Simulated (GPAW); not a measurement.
An input for GPAW 26.7.0 (RbBr (Fm-3m)):

```python
import json
import numpy as np
from gpaw.mpi import world
from gpaw.response.g0w0 import G0W0

gw = G0W0('full.gpw',
    filename='gw',
    kpts=[0],
    bands=(6, 10),
    ecut=80,
    nbands=130,
    integrate_gamma='WS',
    ppa=True,
    E0=5.0)
gw.calculate()
res = {mode: {k: v for k, v in r.items() if k != 'sigma_eskwn'}
       for mode, r in gw.all_results.items()}

if world.rank == 0:
    with open('result.json', 'w') as f:
        json.dump(res, f, default=lambda x: x.tolist())
```

The database entry behind the starting cell differs from later determinations by our own check (about 0.5 % short), so it need not match the best structure at ambient conditions.

```sh
mpirun -n 4 gpaw python run.py
```

The stored states that it reads are on a 4×4×4 mesh. The structure is cubic, space group Fm-3m (No. 225). Conventional cell: a = 6.854 Å, b = 6.854 Å, c = 6.854 Å, α = 90.00°, β = 90.00°, γ = 90.00°. Nearest to Rb lie 6 Br at 3.43 Å. Br has 6 Rb at 3.43 Å nearest. Farther neighbours and most contacts between anions are not listed.

Question: Estimate wall time and host memory on 4 MPI ranks of Arm Neoverse V1, shared host.

It took 28 s; on shared hardware allow 14 s to 55 s. Peak host memory was 1.1 GiB.

The screening grows as filled bands × empty bands × pairs of k points, times the square of the screening basis for the matrix.

[Paths, hosts, dates, memory and timing lines, banners, echoed tables and standing remarks are left out of the program output.]

[Logs are printed without paths, hosts, clocks, repeated set-up lines and the standing remarks that a program may print on its own settings, such as how far it seeks lower states.]

[Runs of the session that timed out or met a known fault of the program may be left out.]

[Hosts, paths, dates, database ids (printed as entryN), source tags and the programs' standing remarks are cut or masked in the printed files.]
